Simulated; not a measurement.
**The self-interstitial O_i (6-fold void) in LiLaO2 (P2_1/c) at charge 0**

Aim: the structure, spin and electronic states of O_i (6-fold void) in LiLaO2 (P2_1/c) with charge 0. The model is a cell of 64 host atoms with 1 O put in.

Program: an electronic-structure code. Level of theory: plane-wave PAW DFT, PBEsol; relaxation and single points of a defect supercell. Results are calculated unless marked as measured.

**1. The structure**

The cell holds 65 atoms: 16 Li, 16 La and 33 O. Its edges and angles: a = 10.981 Å, b = 9.563 Å, c = 10.981 Å, α = 111.2°, β = 111.8°, γ = 111.1°. It derives from LiLaO2 (space group P2_1/c). Nearest the centre at fractional (0.166, 0.562, 0.500): O65 at 0.00 Å, Li5 at 2.01 Å, O61 at 2.02 Å, O34 at 2.03 Å, La22 at 2.04 Å, O46 at 2.05 Å, La17 at 2.09 Å, O43 at 2.55 Å.

Screening for the image-charge correction: ε∞ = (4.50, 4.58, 4.51), ε0 = principal values (19.87, 20.07, 24.42), from a response run on this crystal (DFPT, PBEsol) at that run's own cell.

The cell's shortest repeat is 9.6 Å.

The run is spin-polarised, with the moment locked to 2 μB.

**2. Relaxing the atoms, PBEsol**

Each atom starts 0.05 Å or so off its site in a random direction. Forces are taken at one point at (¼, ¼, ¼). The moment is locked at 2 μB to get this spin state; other moments, where tried, are runs of their own.

Contents of q0_M2.relax/input.yaml:

```yaml
crystal:
  lattice:
    - [-7.10172383, 6.15869257, 5.67639954]
    - [4.55785073, -6.15869257, 5.72242795]
    - [7.10172383, 6.15869257, -5.67639954]
  atoms:
    - { symbol: Li, position: [0.33570452, 0.3238903, 0.34722589] }
    - { symbol: Li, position: [0.33570452, 0.8238903, 0.84722589] }
    - { symbol: Li, position: [0.83570452, 0.3238903, 0.84722589] }
    - { symbol: Li, position: [0.83570452, 0.8238903, 0.34722589] }
    - { symbol: Li, position: [0.02333559, 0.4261097, 0.26181421] }
    - { symbol: Li, position: [0.02333559, 0.9261097, 0.76181421] }
    - { symbol: Li, position: [0.52333559, 0.4261097, 0.76181421] }
    - { symbol: Li, position: [0.52333559, 0.9261097, 0.26181421] }
    - { symbol: Li, position: [0.16429548, 0.1761097, 0.65277411] }
    - { symbol: Li, position: [0.16429548, 0.6761097, 0.15277411] }
    - { symbol: Li, position: [0.66429548, 0.1761097, 0.15277411] }
    - { symbol: Li, position: [0.66429548, 0.6761097, 0.65277411] }
    - { symbol: Li, position: [0.47666441, 0.0738903, 0.73818579] }
    - { symbol: Li, position: [0.47666441, 0.5738903, 0.23818579] }
    - { symbol: Li, position: [0.97666441, 0.0738903, 0.23818579] }
    - { symbol: Li, position: [0.97666441, 0.5738903, 0.73818579] }
    - { symbol: La, position: [0.31346854, 0.49787746, 0.61403179] }
    - { symbol: La, position: [0.31346854, 0.99787746, 0.11403179] }
    - { symbol: La, position: [0.81346854, 0.49787746, 0.11403179] }
    - { symbol: La, position: [0.81346854, 0.99787746, 0.61403179] }
    - { symbol: La, position: [0.11615433, 0.25212254, 0.06559107] }
    - { symbol: La, position: [0.11615433, 0.75212254, 0.56559107] }
    - { symbol: La, position: [0.61615433, 0.25212254, 0.56559107] }
    - { symbol: La, position: [0.61615433, 0.75212254, 0.06559107] }
    - { symbol: La, position: [0.18653146, 0.00212254, 0.38596821] }
    - { symbol: La, position: [0.18653146, 0.50212254, 0.88596821] }
    - { symbol: La, position: [0.68653146, 0.00212254, 0.88596821] }
    - { symbol: La, position: [0.68653146, 0.50212254, 0.38596821] }
    - { symbol: La, position: [0.38384567, 0.24787746, 0.93440893] }
    - { symbol: La, position: [0.38384567, 0.74787746, 0.43440893] }
    - { symbol: La, position: [0.88384567, 0.24787746, 0.43440893] }
    - { symbol: La, position: [0.88384567, 0.74787746, 0.93440893] }
    - { symbol: O, position: [0.12729314, 0.05250471, 0.16469353] }
    - { symbol: O, position: [0.12729314, 0.55250471, 0.66469353] }
    - { symbol: O, position: [0.62729314, 0.05250471, 0.66469353] }
    - { symbol: O, position: [0.62729314, 0.55250471, 0.16469353] }
    - { symbol: O, position: [0.11218881, 0.19749529, 0.82478842] }
    - { symbol: O, position: [0.11218881, 0.69749529, 0.32478842] }
    - { symbol: O, position: [0.61218881, 0.19749529, 0.32478842] }
    - { symbol: O, position: [0.61218881, 0.69749529, 0.82478842] }
    - { symbol: O, position: [0.37270686, 0.44749529, 0.83530647] }
    - { symbol: O, position: [0.37270686, 0.94749529, 0.33530647] }
    - { symbol: O, position: [0.87270686, 0.44749529, 0.33530647] }
    - { symbol: O, position: [0.87270686, 0.94749529, 0.83530647] }
    - { symbol: O, position: [0.38781119, 0.30250471, 0.17521158] }
    - { symbol: O, position: [0.38781119, 0.80250471, 0.67521158] }
    - { symbol: O, position: [0.88781119, 0.30250471, 0.67521158] }
    - { symbol: O, position: [0.88781119, 0.80250471, 0.17521158] }
    - { symbol: O, position: [0.08328271, 0.18499896, 0.47130777] }
    - { symbol: O, position: [0.08328271, 0.68499896, 0.97130777] }
    - { symbol: O, position: [0.58328271, 0.18499896, 0.97130777] }
    - { symbol: O, position: [0.58328271, 0.68499896, 0.47130777] }
    - { symbol: O, position: [0.28630881, 0.06500104, 0.64828375] }
    - { symbol: O, position: [0.28630881, 0.56500104, 0.14828375] }
    - { symbol: O, position: [0.78630881, 0.06500104, 0.14828375] }
    - { symbol: O, position: [0.78630881, 0.56500104, 0.64828375] }
    - { symbol: O, position: [0.41671729, 0.31500104, 0.52869223] }
    - { symbol: O, position: [0.41671729, 0.81500104, 0.02869223] }
    - { symbol: O, position: [0.91671729, 0.31500104, 0.02869223] }
    - { symbol: O, position: [0.91671729, 0.81500104, 0.52869223] }
    - { symbol: O, position: [0.21369119, 0.43499896, 0.35171625] }
    - { symbol: O, position: [0.21369119, 0.93499896, 0.85171625] }
    - { symbol: O, position: [0.71369119, 0.43499896, 0.85171625] }
    - { symbol: O, position: [0.71369119, 0.93499896, 0.35171625] }
  supercell: [1, 1, 1]
  defects:
    - { interstitial: { symbol: O, position: [0.165651, 0.562447, 0.500362] } }
basis:
  ecutwfc: 420
  xc_grid: 2
hamiltonian:
  xc: pbesol
kpoints:
  mp_grid: { grid: [1, 1, 1], shift: [0.25, 0.25, 0.25] }
magnetization:
  spin_polarized: true
  initial_magnetization: 2
  spin_locking: { lock_magnetization: hard }
scf:
  occupations: { method: fixed }
  max_iter: 80
output:
  forces: true
  charged_corrections:
    epsilon: [4.5, 4.58, 4.51]
    static_epsilon: [[20.94, 0.0, 1.74], [0.0, 19.87, 0.0], [1.74, 0.0, 23.55]]
relax:
  f_tol: 0.02
  max_steps: 80
  random_displacement: { amplitude: 0.05, seed: 2184 }
checkpoint:
  write: "../q0_M2.relax.run"
  compress: false
  write_wavefunctions: true
  write_every: 100000
```

Command:

```
dft run input.yaml --threads 4 --pin off --max-ram 7536MiB --backend cpu --events-out ev --progress --plain --runs-dir out
```

Numbers of over 12 decimals in the logs are rounded to 6 here.

Output:

```text
[... repeated set-up lines and file paths are left out, and long positions are rounded to six places ...]
Engine: dft, aarch64-unknown-linux-gnu
Pseudopotentials: kind: paw
Pseudopotential: Li, paw, valence charge 3, recommended cutoff 420 eV (normal), Li.paw
Pseudopotential: La, paw, valence charge 11, recommended cutoff 420 eV (normal), La.paw
Pseudopotential: O, paw, valence charge 6, recommended cutoff 420 eV (normal), O.paw
Functional definition: PBEsol
  exchange = pbesol_x
  correlation = pbesol_c
Crystal: 65 atoms, lattice volume = 819.245 Å³
Basis set: ecut = 420 eV, 16015 PW (Γ), exchange–correlation on 150×128×150 points (8 copies of the dense FFT grid, shifted against one another)
Bands: 277, of which v1, the nominal top of the filled ones, is band 211 counted from 1 (210 counted from 0)
Symmetry: 1 space group operations
k-points: 1
Non-local potential: Li, projectors of the file, l = 0: 3, l = 1: 2, l = 2: 1
Non-local potential: La, projectors of the file, l = 0: 3, l = 1: 2, l = 2: 2, l = 3: 3
Non-local potential: O, projectors of the file, l = 0: 2, l = 1: 2, l = 2: 1
PAW form: soft (Blöchl's): semilocal exchange-correlation on the pseudo side does not see the compensation charge
PAW frozen core: La, regenerated for the run's functional, and the local potential with it (the file was generated under x = pbe(κ = 0.804, μ = 0.219515), c = pbe(β = 0.066725))
PAW frozen core: O, regenerated for the run's functional, and the local potential with it (the file was generated under x = pbe(κ = 0.804, μ = 0.219515), c = pbe(β = 0.066725))
PAW one-centre angular grid: Li, 110 points (default); XC on 64 Gauss nodes
PAW one-centre angular grid: La, 590 points (default); XC on 64 Gauss nodes
PAW one-centre angular grid: O, 110 points (default); XC on 64 Gauss nodes
Initial density: superposition of atomic densities (chi_scale 0.1, normalization cell, long waves kept (reshape's long-wave potential 0.22 eV rms))
Starting moments: Σ|m| = 2 μB on 65 of 65 sites
Initial wavefunctions: pseudopotential atomic-orbital guess
Functional: x = pbesol(κ = 0.804, μ = 0.123457), c = pbesol(β = 0.046)
SCF iter   1: F=—  HF=-120439.418309 eV  |F-HF|=—  |Δ(HF+E_count)|=         —  Δρ=4.14e-2 (↑3.66e-2 ↓4.14e-2)  dr2=6.43e1  dr2_m=5.18e-1  M=2.000 μB ∫|m|=2.034 μB  β_m=0.30  ethr=3.10e-3  ⟨swp⟩=4.0  Hψ=1886  notcnv=0  defer=96
preconditioner: auto → Resta (q_TF=auto, 2.443 Å⁻¹)  ε∞=6.1  [insulator: Δε(μ)=0.084 eV  Ē_g=10.873 eV  n_scr=206 (ndim 8)  ℏωp=24.5 eV  f_vac=0.000  ε∞_Penn≈6.1]
spin=Collinear: Resta preconditioning applied to the charge; magnetization (m = ρ↑ − ρ↓) channel mixes plain (no charge-response kernel on spin).
SCF iter   2: F=—  HF=-120431.308555 eV  |F-HF|=—  |Δ(HF+E_count)|=    8.11e0  Δρ=1.86e-2 (↑1.85e-2 ↓1.86e-2)  dr2=9.97e0  dr2_m=7.69e-1  M=2.000 μB ∫|m|=2.073 μB  β_m=0.35  ethr=3.10e-3  ⟨swp⟩=5.0  Hψ=1541  notcnv=0  defer=125
SCF iter   3: F=—  HF=-120430.657851 eV  |F-HF|=—  |Δ(HF+E_count)|=   6.51e-1  Δρ=1.26e-2 (↑1.15e-2 ↓1.26e-2)  dr2=4.60e0  dr2_m=3.61e-1  M=2.000 μB ∫|m|=2.086 μB  β_m=0.58  ethr=2.36e-3  ⟨swp⟩=4.0  Hψ=798  notcnv=0  defer=125
SCF iter   4: F=—  HF=-120430.526338 eV  |F-HF|=—  |Δ(HF+E_count)|=   1.32e-1  Δρ=9.16e-3 (↑5.98e-3 ↓9.16e-3)  dr2=1.63e0  dr2_m=4.37e-2  M=2.000 μB ∫|m|=2.168 μB  β_m=0.49  ethr=1.09e-3  ⟨swp⟩=4.0  Hψ=888  notcnv=0  defer=125
SCF iter   5: F=—  HF=-120430.291947 eV  |F-HF|=—  |Δ(HF+E_count)|=   2.34e-1  Δρ=1.95e-3 (↑1.66e-3 ↓1.95e-3)  dr2=1.01e-1  dr2_m=3.03e-3  M=2.000 μB ∫|m|=2.180 μB  β_m=0.69  ethr=3.86e-4  ⟨swp⟩=3.5  Hψ=938  notcnv=0  defer=128
SCF iter   6: F=—  HF=-120430.330916 eV  |F-HF|=—  |Δ(HF+E_count)|=   3.90e-2  Δρ=1.93e-3 (↑1.34e-3 ↓1.93e-3)  dr2=8.56e-2  dr2_m=2.03e-3  M=2.000 μB ∫|m|=2.185 μB  β_m=0.58  ethr=2.40e-5  ⟨swp⟩=3.0  Hψ=803  notcnv=0  defer=128
SCF iter   7: F=—  HF=-120430.323267 eV  |F-HF|=—  |Δ(HF+E_count)|=   7.65e-3  Δρ=5.24e-4 (↑3.61e-4 ↓5.24e-4)  dr2=5.48e-3  dr2_m=4.13e-4  M=2.000 μB ∫|m|=2.187 μB  β_m=0.68  ethr=2.03e-5  ⟨swp⟩=3.0  Hψ=799  notcnv=0  defer=128
SCF iter   8: F=—  HF=-120430.324578 eV  |F-HF|=—  |Δ(HF+E_count)|=   1.31e-3  Δρ=2.20e-4 (↑1.91e-4 ↓2.20e-4)  dr2=1.42e-3  dr2_m=1.73e-5  M=2.000 μB ∫|m|=2.186 μB  β_m=0.65  ethr=1.30e-6  ⟨swp⟩=2.0  Hψ=942  notcnv=0  defer=128
SCF iter   9: F=—  HF=-120430.324538 eV  |F-HF|=—  |Δ(HF+E_count)|=   4.00e-5  Δρ=9.52e-5 (↑8.91e-5 ↓9.52e-5)  dr2=2.58e-4  dr2_m=4.84e-6  M=2.000 μB ∫|m|=2.186 μB  β_m=0.69  ethr=3.37e-7  ⟨swp⟩=2.0  Hψ=791  notcnv=0  defer=128
SCF iter  10: F=—  HF=-120430.324544 eV  |F-HF|=—  |Δ(HF+E_count)|=   6.50e-6  Δρ=3.98e-5 (↑3.30e-5 ↓3.98e-5)  dr2=4.43e-5  dr2_m=1.66e-6  M=2.000 μB ∫|m|=2.186 μB  β_m=0.77  ethr=6.12e-8  ⟨swp⟩=2.0  Hψ=801  notcnv=0  defer=128
SCF iter  11: F=—  HF=-120430.324554 eV  |F-HF|=—  |Δ(HF+E_count)|=   1.00e-5  Δρ=3.01e-5 (↑2.10e-5 ↓3.01e-5)  dr2=1.99e-5  dr2_m=5.73e-7  M=2.000 μB ∫|m|=2.185 μB  β_m=0.69  ethr=2.37e-9  ⟨swp⟩=4.0  Hψ=1515  notcnv=0
SCF iter  12: F=-120430.324551 eV  HF=-120430.324553 eV  |F-HF|=1.83e-6  |Δ(HF+E_count)|=   1.37e-6  Δρ=1.31e-5 (↑8.70e-6 ↓1.31e-5)  dr2=3.46e-6  dr2_m=1.84e-7  M=2.000 μB ∫|m|=2.185 μB  ethr=2.37e-9  ⟨swp⟩=4.0  Hψ=1439  notcnv=0
SCF 1 converged in 12 iterations: F = -120430.324551 eV  dr2 = 3.46e-6
  greatest PAW one-centre occupation: 1.000 electrons in one spin orbital (limit 2), on the Li atom at site 4 (counted from 0), in its partial waves of l = 0
relax step   1: F+E_penalty+E_count = -120430.32455095 eV  Δ(F+E_penalty+E_count) = +0.000e0 eV  max|allowed force component| = 3.926e0 eV/Å  Δτ_max = 0.0000 Å  (12 SCF iters, dr2 threshold 1.00e-5 eV, accepted)
[... the SCF cycles and remarks between the steps are left out from here to the last step ...]
relax step   2: F+E_penalty+E_count = -120431.74166027 eV  Δ(F+E_penalty+E_count) = -1.417e0 eV  max|allowed force component| = 1.634e0 eV/Å  Δτ_max = 0.1950 Å  (8 SCF iters, dr2 threshold 1.00e-4 eV, accepted)
relax step   3: F+E_penalty+E_count = -120432.73381745 eV  Δ(F+E_penalty+E_count) = -9.922e-1 eV  max|allowed force component| = 6.213e-1 eV/Å  Δτ_max = 0.2000 Å  (8 SCF iters, dr2 threshold 1.00e-4 eV, accepted)
relax step   4: F+E_penalty+E_count = -120432.94681885 eV  Δ(F+E_penalty+E_count) = -2.130e-1 eV  max|allowed force component| = 4.941e-1 eV/Å  Δτ_max = 0.2000 Å  (8 SCF iters, dr2 threshold 5.58e-5 eV, accepted)
relax step   5: F+E_penalty+E_count = -120433.06388025 eV  Δ(F+E_penalty+E_count) = -1.171e-1 eV  max|allowed force component| = 3.921e-1 eV/Å  Δτ_max = 0.1928 Å  (10 SCF iters, dr2 threshold 3.53e-5 eV, accepted)
relax step   6: F+E_penalty+E_count = -120433.16931960 eV  Δ(F+E_penalty+E_count) = -1.054e-1 eV  max|allowed force component| = 1.739e-1 eV/Å  Δτ_max = 0.2000 Å  (7 SCF iters, dr2 threshold 9.68e-5 eV, accepted)
relax step   7: F+E_penalty+E_count = -120433.18817390 eV  Δ(F+E_penalty+E_count) = -1.885e-2 eV  max|allowed force component| = 1.070e-1 eV/Å  Δτ_max = 0.1035 Å  (9 SCF iters, dr2 threshold 5.94e-6 eV, accepted)
relax step   8: F+E_penalty+E_count = -120433.20028592 eV  Δ(F+E_penalty+E_count) = -1.211e-2 eV  max|allowed force component| = 6.806e-2 eV/Å  Δτ_max = 0.0620 Å  (9 SCF iters, dr2 threshold 2.25e-6 eV, accepted)
relax step   9: F+E_penalty+E_count = -120433.20197368 eV  Δ(F+E_penalty+E_count) = -1.688e-3 eV  max|allowed force component| = 4.446e-2 eV/Å  Δτ_max = 0.0236 Å  (7 SCF iters, dr2 threshold 1.75e-6 eV, accepted)
relax step  10: F+E_penalty+E_count = -120433.20250462 eV  Δ(F+E_penalty+E_count) = -5.309e-4 eV  max|allowed force component| = 5.023e-2 eV/Å  Δτ_max = 0.0285 Å  (8 SCF iters, dr2 threshold 8.00e-7 eV, accepted)
relax step  11: F+E_penalty+E_count = -120433.20332782 eV  Δ(F+E_penalty+E_count) = -8.232e-4 eV  max|allowed force component| = 3.133e-2 eV/Å  Δτ_max = 0.0136 Å  (7 SCF iters, dr2 threshold 1.08e-6 eV, accepted)
SCF iter   1: F=—  HF=-120433.203405 eV  |F-HF|=—  |Δ(HF+E_count)|=         —  Δρ=5.96e-4 (↑2.85e-4 ↓5.96e-4)  dr2=2.78e-3  dr2_m=8.72e-4  M=2.000 μB ∫|m|=2.182 μB  β_m=0.30  ethr=1.40e-5  ⟨swp⟩=5.0  Hψ=1116  notcnv=0  defer=128
SCF iter   2: F=—  HF=-120433.203435 eV  |F-HF|=—  |Δ(HF+E_count)|=   2.95e-5  Δρ=4.05e-4 (↑2.14e-4 ↓4.05e-4)  dr2=1.17e-3  dr2_m=4.44e-4  M=2.000 μB ∫|m|=2.182 μB  β_m=0.56  ethr=6.59e-7  ⟨swp⟩=1.5  Hψ=748  notcnv=0  defer=128
SCF iter   3: F=—  HF=-120433.203624 eV  |F-HF|=—  |Δ(HF+E_count)|=   1.89e-4  Δρ=2.04e-4 (↑1.01e-4 ↓2.04e-4)  dr2=6.95e-4  dr2_m=5.92e-5  M=2.000 μB ∫|m|=2.182 μB  β_m=0.50  ethr=2.78e-7  ⟨swp⟩=2.0  Hψ=860  notcnv=0  defer=116
SCF iter   4: F=—  HF=-120433.203544 eV  |F-HF|=—  |Δ(HF+E_count)|=   8.02e-5  Δρ=3.64e-5 (↑2.65e-5 ↓3.64e-5)  dr2=3.44e-5  dr2_m=1.08e-6  M=2.000 μB ∫|m|=2.182 μB  β_m=0.54  ethr=1.65e-7  ⟨swp⟩=2.0  Hψ=829  notcnv=0  defer=116
SCF iter   5: F=—  HF=-120433.203601 eV  |F-HF|=—  |Δ(HF+E_count)|=   5.70e-5  Δρ=2.15e-5 (↑1.42e-5 ↓2.15e-5)  dr2=1.08e-5  dr2_m=3.27e-7  M=2.000 μB ∫|m|=2.182 μB  β_m=0.60  ethr=8.16e-9  ⟨swp⟩=2.0  Hψ=858  notcnv=0  defer=116
SCF iter   6: F=—  HF=-120433.203601 eV  |F-HF|=—  |Δ(HF+E_count)|=   1.47e-8  Δρ=1.17e-5 (↑7.35e-6 ↓1.17e-5)  dr2=2.72e-6  dr2_m=1.39e-7  M=2.000 μB ∫|m|=2.182 μB  β_m=0.55  ethr=2.57e-9  ⟨swp⟩=2.0  Hψ=858  notcnv=0  defer=116
SCF iter   7: F=—  HF=-120433.203601 eV  |F-HF|=—  |Δ(HF+E_count)|=   8.32e-8  Δρ=4.38e-6 (↑3.82e-6 ↓4.38e-6)  dr2=3.95e-7  dr2_m=4.04e-8  M=2.000 μB ∫|m|=2.182 μB  β_m=0.64  ethr=6.46e-10  ⟨swp⟩=2.0  Hψ=858  notcnv=0  defer=116
SCF iter   8: F=—  HF=-120433.203601 eV  |F-HF|=—  |Δ(HF+E_count)|=   1.24e-7  Δρ=3.36e-6 (↑1.95e-6 ↓3.36e-6)  dr2=2.19e-7  dr2_m=9.81e-9  M=2.000 μB ∫|m|=2.182 μB  β_m=0.53  ethr=2.37e-11  ⟨swp⟩=4.0  Hψ=1791  notcnv=0
SCF iter   9: F=-120433.203601 eV  HF=-120433.203601 eV  |F-HF|=1.62e-9  |Δ(HF+E_count)|=   1.58e-8  Δρ=6.41e-7 (↑5.93e-7 ↓6.41e-7)  dr2=9.64e-9  dr2_m=3.76e-10  M=2.000 μB ∫|m|=2.182 μB  ethr=2.37e-11  ⟨swp⟩=1.5  Hψ=1565  notcnv=0
SCF 12 converged in 9 iterations: F = -120433.203601 eV  dr2 = 9.64e-9
relax step  12: F+E_penalty+E_count = -120433.20360086 eV  Δ(F+E_penalty+E_count) = -2.730e-4 eV  max|allowed force component| = 1.843e-2 eV/Å  Δτ_max = 0.0334 Å  (9 SCF iters, accepted)
NSCF: frozen V_eff on 1 k-points
the band table was solved once a step of the walk had ended and its energy, with any forces and stress, was formed, with the checks that follow a solve (2823 applications of the Hamiltonian). They found nothing against the state; [...]
SCF converged after 9 iterations
Stability checked in part: among states of this total moment the steps that led to this state did not find it unstable. No probe was made; neither looks for a lower state of another moment (fixed_total_moment; see scf.lower_state_search)
Magnetization: 2.0000 μB (212.0000 up, 210.0000 down)
Absolute magnetization: 2.1851 μB (∫|ρ↑−ρ↓|, with the PAW one-centre terms)
Spin contamination: 0.0089 ħ² per cell (⟨S²⟩ above its minimum at these occupations)
Per-site moments (μB) at R_I (Å): [(0.00104198, 0.780287), (-0.000289237, 0.785924), (4.189016813231691e-5, 0.784729), [... 62 left out ...]
Free energy (F): -120433.203601 eV
Harris-Foulkes:  -120433.203601 eV  (|F-HF|=1.62e-9)
Internal energy: -120433.203601 eV  (E = F + TS)
E sigma→0 (E₀):  -120433.203601 eV
Fermi energy:    8.647984 (↑ 8.636855, ↓ 8.647984) eV
--- Per-component energies (eV) ---
  E_band       = -1226.629180
  E_kinetic    = 9250.277795
  E_local      = -16293.969097  (includes V_loc(G=0)·N_el)
  E_nonlocal   = 2635.691642
  E_hartree    = 5659.207724
  E_xc         = -4833.914086
  E_vxc        = -5722.496767  (∫ρ·V_xc dr)
  E_paw        = -90607.815718  (= ΣΔE_a)
  E_vpaw       = -2414.628562  (= ΣTr[D̂ρ^β])
  E_aug_tail   = 0.079727  (compensation charges beyond the density's cutoff)
  E_ewald      = -26246.638239
  E_core_change = 3.876652  (= ΣΔE_core)
  E_smearing   = -0.000000  (= −TS)
  E_closure    = 0.000000  (closes the sum)
  Σ components = -120433.203601   (vs F -120433.203601, Δ=0.00e0)
--- Forces (eV/Å), atoms counted from 1 ---
  atom   1  Li     0.00044523    -0.00084603     0.00402649
  atom   2  Li     0.00120529    -0.00322917     0.00122376
  [... 2 atoms left out ...]
  atom   5  Li     0.00095796    -0.00025500     0.00010319
  [... 11 atoms left out ...]
  atom  17  La    -0.00252227     0.00304585     0.00949041
  [... 4 atoms left out ...]
  atom  22  La     0.01218471    -0.00146367    -0.00171283
  [... 7 atoms left out ...]
  atom  30  La    -0.01485246     0.00878078     0.01166246
  [... 3 atoms left out ...]
  atom  34  O     -0.01047061     0.00036354     0.00039254
  [... 3 atoms left out ...]
  atom  38  O     -0.00773912    -0.00376412    -0.00489568
  [... 4 atoms left out ...]
  atom  43  O     -0.00564463    -0.00682828     0.00020422
  [... 2 atoms left out ...]
  atom  46  O      0.00056434    -0.00019955    -0.00139079
  [... 14 atoms left out ...]
  atom  61  O     -0.00175681     0.00015476    -0.00930279
  [... 3 atoms left out ...]
  atom  65  O     -0.00192130     0.00552845     0.00638291
  max |Σ_I F_I| component: 6.36e-5 eV/Å
--- Band table (eV) ---
  k-point 0 ↑: bands = ["-33.9845", "-33.9609", "-33.8994", "-33.8767", [... 269 left out ...] "14.1756", "14.1865", "14.1878", "14.1969"]
  k-point 0 ↓: bands = ["-33.9849", "-33.9612", "-33.8994", "-33.8777", [... 269 left out ...] "14.1783", "14.1885", "14.1912", "14.2000"]
--- Relaxed structure (12 steps of the walk, 12 accepted, 0 SCFs on fresh bases) ---
  F+E_penalty+E_count = -120433.20360086 eV   max|allowed force component| = 1.843e-2 eV/Å
  atoms:
    - { symbol: Li, position: [0.340323, 0.320343, 0.345480] }
    - { symbol: Li, position: [0.341442, 0.829773, 0.850471] }
    [... 2 atoms left out ...]
    - { symbol: Li, position: [0.050189, 0.448776, 0.259826] }
    [... 11 atoms left out ...]
    - { symbol: La, position: [0.310323, 0.495071, 0.608748] }
    [... 4 atoms left out ...]
    - { symbol: La, position: [0.119246, 0.757118, 0.568212] }
    [... 7 atoms left out ...]
    - { symbol: La, position: [0.391631, 0.756216, 0.439218] }
    [... 3 atoms left out ...]
    - { symbol: O, position: [0.131169, 0.564731, 0.685104] }
    [... 3 atoms left out ...]
    - { symbol: O, position: [0.112460, 0.698448, 0.322650] }
    [... 4 atoms left out ...]
    - { symbol: O, position: [0.854461, 0.448280, 0.332330] }
    [... 2 atoms left out ...]
    - { symbol: O, position: [0.393223, 0.806990, 0.679930] }
    [... 14 atoms left out ...]
    - { symbol: O, position: [0.237975, 0.442659, 0.345475] }
    [... 3 atoms left out ...]
    - { symbol: O, position: [0.074647, 0.461072, 0.438184] }
```

It took 4.3 min on 4 threads of Arm Neoverse V2, shared host; peak memory 2.7 GiB.

(Continued in part 2 of 3.)

[Logs are printed without paths, hosts, clocks, repeated set-up lines and the standing remarks that a program may print on its own settings, such as how far it seeks lower states.]

[Hosts, paths, dates, database ids (printed as entryN), source tags and the programs' standing remarks are cut or masked in the printed files.]

[A defect's name tells the site on which it was built; relaxed atoms can leave that site.]

[For some hosts the program warned that the k-mesh of the response run may be too coarse for force constants and the static dielectric constant; such warnings are not shown here.]
